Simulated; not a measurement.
# Moving the knobs of a GW run on ZrSe2 (P-3m1)

Aim: change settings of a G0W0 run on ZrSe2 (P-3m1) and see what moves.

Calculated with an electronic-structure code; G0W0 on PBE, plane waves, PAW; PAW set soft_1.

## 1. Starting point

Symmetry: P-3m1, No. 164, trigonal system. The conventional cell has a = 3.766 Å, b = 3.766 Å, c = 6.150 Å, α = 90.00°, β = 90.00°, γ = 120.00°. Zr has 6 Se at 2.69 Å nearest. Nearest to Se lie 3 Zr at 2.69 Å. Farther neighbours and most contacts between anions are not listed.

Geometry: measured lattice cell, ions relaxed with PBE; the structure entry is the Materials Project's. The runs that relaxed it are not among those shown.

## 2. The base run: 6×6×2 mesh, 225 empty bands, screening to 120 eV, PAW set soft_1 files

Now the one-shot GW correction: screening in the RPA, then the self-energy of the levels asked for. This step takes PAW set soft_1 files.

input.yaml reads:

```yaml
crystal:
  lattice:
    - [3.766, 0.0, 0.0]
    - [-1.883, 3.261452, 0.0]
    - [0.0, 0.0, 6.15]
  atoms:
    - { symbol: Zr, position: [0.0, 0.0, 0.0] }
    - { symbol: Se, position: [0.6666666667, 0.3333333333, 0.7419461872] }
    - { symbol: Se, position: [0.3333333333, 0.6666666667, 0.2580538128] }
kpoints:
  mp_grid: { grid: [6, 6, 2] }
hamiltonian:
  xc: pbe
  pseudopotentials: { kind: paw, paw: { folder: soft_1 } }
scf:
  occupations: { method: fixed }
gw:
  n_empty_bands: 225
  ecut_chi: 120
  qp_bands: [v2, c2]
  qp_kpoints: band_edges
  screening: { model: contour_deformation }
```

On the command line:

```bash
$ dft run input.yaml --threads 3 --pin off --max-ram 92160MiB --backend cuda --events-out ev --progress --plain --runs-dir out --devices 1 --max-vram 13GiB
```

Numbers of over 12 decimals in the logs are rounded to 6 here.

Output:

```text
GPUs: using 1 of 1 available (devices: 1).
Engine: dft, x86_64-unknown-linux-gnu
Pseudopotentials: kind: paw
Pseudopotential: Zr, paw, valence charge 12, recommended cutoff 420 eV (normal), soft_1/Zr.paw
Pseudopotential: Se, paw, valence charge 16, recommended cutoff 420 eV (normal), soft_1/Se.paw
Functional definition: PBE
  parameter kappa = 0.804
  parameter beta = 0.066725
  exchange = pbe_x(kappa = kappa, mu = beta*pi^2/3)
  correlation = pbe_c(beta = beta)
device memory: the entry about to start is reckoned to put 0.7 GiB on a device that reports 35.4 GiB free (of which the cap on the GPU budget leaves the run 13.0 GiB)
GPU FFT provider: cuFFT
GPU libraries: cuBLAS 13.8.2, cuFFT 12.4.0, cuSOLVER 12.3.4
Crystal: 3 atoms, lattice volume = 75.538 Å³
Basis set: ecut = 420 eV, 1473 PW (Γ)
Bands: 27, of which v1, the nominal top of the filled ones, is band 22 counted from 1 (21 counted from 0)
Symmetry: 12 space group operations
Space group: P-3m1 (ITA 164), of the structure as read, at distance tolerance 4.2e-5 Å
k-points: 14 of 72
Non-local potential: Zr, projectors of the file, l = 0: 3, l = 1: 2, l = 2: 2, l = 3: 1
Non-local potential: Se, projectors of the file, l = 0: 2, l = 1: 2, l = 2: 3, l = 3: 1
PAW form: soft (Blöchl's): semilocal exchange-correlation on the pseudo side does not see the compensation charge
PAW one-centre angular grid: Zr, 590 points (default); XC on 64 Gauss nodes
PAW one-centre angular grid: Se, 590 points (default); XC on 64 Gauss nodes
Initial density: superposition of atomic densities (chi_scale 0.1, normalization cell, long waves kept (reshape's long-wave potential 0.07 eV rms))
Initial wavefunctions: pseudopotential atomic-orbital guess
GPU buffer pool allocated for 32805 grid points (all kernels)
GPU transforms: local potential and band sums: pruned to the plane-wave sphere, on 25×25×45
Functional: x = pbe(κ = 0.804, μ = 0.219515), c = pbe(β = 0.066725)
SCF iter   1: F=—  HF=-15129.158256 eV  |F-HF|=—  |Δ(HF+E_count)|=         —  Δρ=8.52e-2  dr2=2.21e1  ethr=3.10e-3  ⟨swp⟩=4.4  Hψ=1302  notcnv=0  defer=35
preconditioner: auto → Resta (q_TF=auto, 2.493 Å⁻¹)  ε∞=7.1  [insulator: Δε(μ)=0.000 eV  Ē_g=6.896 eV  n_scr=22 (ndim 8)  ℏωp=17.1 eV  f_vac=0.019  ε∞_Penn≈7.1]
SCF iter   2: F=—  HF=-15126.375756 eV  |F-HF|=—  |Δ(HF+E_count)|=    2.78e0  Δρ=3.13e-2  dr2=9.64e-1  ethr=3.10e-3  ⟨swp⟩=3.1  Hψ=894  notcnv=0  defer=36
SCF iter   3: F=—  HF=-15126.130667 eV  |F-HF|=—  |Δ(HF+E_count)|=   2.45e-1  Δρ=1.78e-2  dr2=3.44e-1  ethr=2.19e-3  ⟨swp⟩=2.6  Hψ=711  notcnv=0  defer=38
SCF iter   4: F=—  HF=-15126.055735 eV  |F-HF|=—  |Δ(HF+E_count)|=   7.49e-2  Δρ=3.73e-3  dr2=3.13e-2  ethr=7.81e-4  ⟨swp⟩=2.1  Hψ=505  notcnv=0  defer=36
[...]
E_xc         = -326.100815
  E_vxc        = -365.050155  (∫ρ·V_xc dr)
  E_paw        = -7223.307711  (= ΣΔE_a)
  E_vpaw       = -469.623065  (= ΣTr[D̂ρ^β])
  E_aug_tail   = -0.000795  (compensation charges beyond the density's cutoff)
  E_ewald      = -4405.941730
  E_smearing   = -0.000000  (= −TS)
  E_closure    = 0.000000  (closes the sum)
  Σ components = -15126.050232   (vs F -15126.050232, Δ=0.00e0)
--- Band table (eV; the first three rows and the last of 14) ---
  k-point 0: bands = [... 18 lower, 6.1833, 8.8070, 8.8070, 8.8415, 9.8627, 9.8627, 10.2231, 12.9714, ... 1 higher]
  k-point 1: bands = [... 18 lower, 6.2433, 6.5654, 8.5995, 8.5995, 9.8313, 9.8313, 10.6758, 13.4272, ... 1 higher]
  k-point 2: bands = [... 18 lower, 6.3061, 7.0938, 8.0804, 8.5930, 9.7910, 10.5821, 10.6687, 12.7033, ... 1 higher]
  k-point 13: bands = [... 18 lower, 5.4617, 6.3053, 6.7472, 6.7472, 10.6486, 10.9204, 10.9204, 13.7270, ... 1 higher]
--- G₀W₀: contour deformation, 9 samples at zero and on the imaginary axis and 1 off it, 72 q-points, 225 empty bands' worth ---
  eigenvalues of the whole cell's RPA ε∞ on this k-mesh (on a slab, of 1 + 4πα/V) = 9.1898, 23.7658, 23.7658; static W/v taken at q = 0 is 0.064074
  bands read: the sum over 247 bands ends inside a degenerate multiplet in 1 slot, whose members it reads at an even weight; the widest, k=13: bands 247 to 248 (counted from 1) at 1/2 each
  gw.qp_kpoints: band_edges: 10 of 14 stored k-points solved, in 1 pass; an edge of the gap read off the rows below is read off those points alone
    valence top: of the k-points left out ik 8 came nearest to being solved in a further pass, in band 22 (counted from 1, as in the quasiparticle table): it holds the edge there only if its correction is more favourable than any solved in that band by at least 0.755 eV; those differ by 0.149 eV
    conduction bottom: of the k-points left out ik 11 came nearest to being solved in a further pass, in band 23 (counted from 1, as in the quasiparticle table): it holds the edge there only if its correction is more favourable than any solved in that band by at least 0.817 eV; those differ by 0.140 eV
    ik  band        ε_KS         Σx   Σc(E_QP)       V_xc       Z   E_QP_lin       E_QP  E_QP is
     0    21      8.8070   -17.4962     1.2830   -15.7762  0.7399     8.3644     8.3699  root
     0    22      8.8415   -17.5459     1.4676   -15.6345  0.7334     8.3916     8.3978  root
     0    23      9.8627   -10.6189    -4.9873   -15.9759  0.7158    10.2377    10.2323  root
     0    24      9.8627   -10.6189    -4.9873   -15.9759  0.7158    10.2377    10.2323  root
     1    21      8.5995   -17.3812     1.3769   -15.5564  0.7371     8.1452     8.1516  root
     1    22      8.5995   -17.3812     1.3769   -15.5564  0.7371     8.1452     8.1516  root
     1    23      9.8313   -10.5390    -4.9773   -15.8803  0.7167    10.2002    10.1952  root
     1    24      9.8313   -10.5390    -4.9773   -15.8803  0.7167    10.2002    10.1952  root
[...]
13    21      6.7472   -17.8885     2.2073   -15.3183  0.6967     6.3786     6.3844  root
    13    22      6.7472   -17.8885     2.2073   -15.3183  0.6967     6.3786     6.3844  root
    13    23     10.6486   -10.1337    -5.7081   -16.2089  0.6976    11.0221    11.0157  root
    13    24     10.9204   -10.0889    -5.5233   -15.9258  0.6923    11.2380    11.2340  root
[key lines of the parts left out:]
SCF converged after 10 iterations
Free energy (F): -15126.050232 eV
Fermi energy:    8.841525 eV
```

Wall time 22 s (1 × NVIDIA H100 80GB HBM3 (shared by 6 runs) with 3 threads of AMD EPYC 7R13 (Zen 3), shared host); peak memory 1.3 GiB.

Numbers from this step:

| Item | Value |
| --- | --- |
| bands summed | 247 |
| RPA ε∞ on this mesh (eigenvalues) | 9.190, 23.77, 23.77 |
| plane waves in the screening matrix | 233 |
| q-points in the mesh | 72 |
| G0W0 gap on the mesh | 0.8805 eV |
| k of the valence top | 0, 0, 0 |
| k of the conduction bottom | 0, -0.5, -0.5 |
| starting gap on the mesh | 0.1932 eV |
| Z at the valence top | 0.7334 |
| Z at the conduction bottom | 0.7319 |
| least direct G0W0 gap on the computed points | 1.835 eV |

The gap on the mesh goes from 0.19 eV to 0.88 eV, a correction of +0.69 eV. Between the two edge states, bare exchange in place of the xc potential would open the gap by 6.45 eV, and correlation takes back 5.76 eV.

## 3. Variant: wavefunction cutoff

input.yaml: that of step 2 with these lines changed.

```diff
@@ -17,4 +17,4 @@
 gw:
-  n_empty_bands: 225
-  ecut_chi: 120
+  n_empty_bands: 171
+  ecut_chi: 100
   qp_bands: [v2, c2]
@@ -22 +22,3 @@
   screening: { model: contour_deformation }
+basis:
+  ecutwfc: 300
```

Output:

```text
Warning: basis.ecutwfc = 300 eV is below the records' recommended 420 eV, and the density's cutoff is lower with it unless basis.ecutrho_ratio is high enough to keep the records' density cutoff: compare with a run at a higher cutoff
GPUs: using 1 of 1 available (devices: 1).
[...]
GPU FFT provider: cuFFT
GPU libraries: cuBLAS 13.8.2, cuFFT 12.4.0, cuSOLVER 12.3.4
Crystal: 3 atoms, lattice volume = 75.538 Å³
Basis set: ecut = 300 eV, 893 PW (Γ)
Bands: 27, of which v1, the nominal top of the filled ones, is band 22 counted from 1 (21 counted from 0)
[... 1 set-up line as in the run before ...]
[...]
k-points: 14 of 72
[...]
GPU buffer pool allocated for 20736 grid points (all kernels)
[...]
SCF iter   1: F=—  HF=-15129.058026 eV  |F-HF|=—  |Δ(HF+E_count)|=         —  Δρ=8.50e-2  dr2=2.20e1  ethr=3.10e-3  ⟨swp⟩=4.3  Hψ=1504  notcnv=0  defer=31
[...]
SCF iter  10: F=-15125.972572 eV  HF=-15125.972572 eV  |F-HF|=2.28e-9  |Δ(HF+E_count)|=   1.48e-7  Δρ=3.97e-6  dr2=2.72e-8  ethr=2.27e-10  ⟨swp⟩=8.0  Hψ=1144  notcnv=0
SCF 1 converged in 10 iterations: F = -15125.972572 eV  dr2 = 2.72e-8
[...]
NSCF: frozen V_eff on 14 k-points, pencils in batches of 32, up to order 108
[...]
NSCF: frozen V_eff on 14 k-points
G₀W₀ screening: q 1/14
[... further progress lines ...]
SCF converged after 10 iterations
Free energy (F): -15125.972572 eV
[...]
Internal energy: -15125.972572 eV  (E = F + TS)
E sigma→0 (E₀):  -15125.972572 eV
Fermi energy:    8.838276 eV
[...]
--- Band table (eV; the first three rows and the last of 14) ---
  k-point 0: bands = [... 18 lower, 6.1801, 8.8038, 8.8038, 8.8383, 9.8604, 9.8604, 10.2207, 12.9760, ... 1 higher]
  k-point 1: bands = [... 18 lower, 6.2399, 6.5622, 8.5965, 8.5965, 9.8288, 9.8288, 10.6738, 13.4308, ... 1 higher]
  k-point 2: bands = [... 18 lower, 6.3027, 7.0903, 8.0771, 8.5903, 9.7900, 10.5802, 10.6675, 12.7058, ... 1 higher]
  k-point 13: bands = [... 18 lower, 5.4583, 6.3030, 6.7443, 6.7443, 10.6469, 10.9188, 10.9188, 13.7292, ... 1 higher]
[...]
0    21      8.8038   -17.5055     1.3790   -15.7851  0.7406     8.4592     8.4624  root
     0    22      8.8383   -17.5532     1.5612   -15.6417  0.7341     8.4843     8.4880  root
     0    23      9.8604   -10.6065    -4.9191   -15.9630  0.7172    10.3055    10.2977  root
     0    24      9.8604   -10.6065    -4.9191   -15.9630  0.7172    10.3055    10.2977  root
     1    21      8.5965   -17.3902     1.4700   -15.5651  0.7379     8.2374     8.2413  root
     1    22      8.5965   -17.3902     1.4700   -15.5651  0.7379     8.2374     8.2413  root
     1    23      9.8288   -10.5269    -4.9095   -15.8676  0.7181    10.2673    10.2600  root
     1    24      9.8288   -10.5269    -4.9095   -15.8676  0.7181    10.2673    10.2600  root
[...]
13    21      6.7443   -17.8905     2.2850   -15.3205  0.6965     6.4558     6.4594  root
    13    22      6.7443   -17.8905     2.2850   -15.3205  0.6965     6.4558     6.4594  root
    13    23     10.6469   -10.1194    -5.6393   -16.1931  0.6991    11.0902    11.0811  root
    13    24     10.9188   -10.0801    -5.4518   -15.9163  0.6940    11.3098    11.3032  root
```

The job ended after 29 s (1 × NVIDIA H100 80GB HBM3 (shared by 6 runs) with 3 threads; peak memory 1.1 GiB; 43 s of CPU time).

The G0W0 gap on the mesh is 0.850 eV.

Against the base:

| setting | base | variant |
| --- | --- | --- |
| empty bands | 225 | 171 |
| screening cutoff (eV) | 120 | 100 |
| typed cutoff | - | 300 |

| quantity | variant | base |
| --- | --- | --- |
| starting gap on the mesh | 0.196 | 0.193 |
| G0W0 gap on the mesh | 0.850 | 0.880 |
| least direct G0W0 gap on the computed points | 1.810 | 1.835 |
| Z at the valence top | 0.734 | 0.733 |
| Z at the conduction bottom | 0.733 | 0.732 |

## 4. Summary of results

```json
{
 "base": "0.88 eV, 22 s",
 "wavefunction cutoff": "0.85 eV, 29 s"
}
```

**Reading.** Wavefunction cutoff: the gap moves by −0.03 eV (the plane-wave cutoff goes from 420 to 300 eV). The variant differs from the base in empty bands, screening cutoff and typed cutoff together, so the change can't be laid to one of them. All runs here use a coarse mesh and modest cutoffs; they test settings and are not final values. The 6×6×2 mesh is coarse for this cell (its supercell is 12 Å along the shortest edge). The RPA ε∞ on it, from the PBE start, is 9.19 and 23.77; such meshes misread the long-range screening, most where the gap is narrow. The many-body steps are scalar-relativistic: spin-orbit coupling is not in them.

[Paths, hosts, dates, memory and timing lines, banners, echoed tables and standing remarks are left out of the program output.]

[Logs are printed without paths, hosts, clocks, repeated set-up lines and the standing remarks that a program may print on its own settings, such as how far it seeks lower states.]

[Runs of the session that timed out or met a known fault of the program may be left out.]

[Cells called generated may have been cut or substituted from an entry of the Crystallography Open Database or the Materials Project.]

[Hosts, paths, dates, database ids (printed as entryN), source tags and the programs' standing remarks are cut or masked in the printed files.]
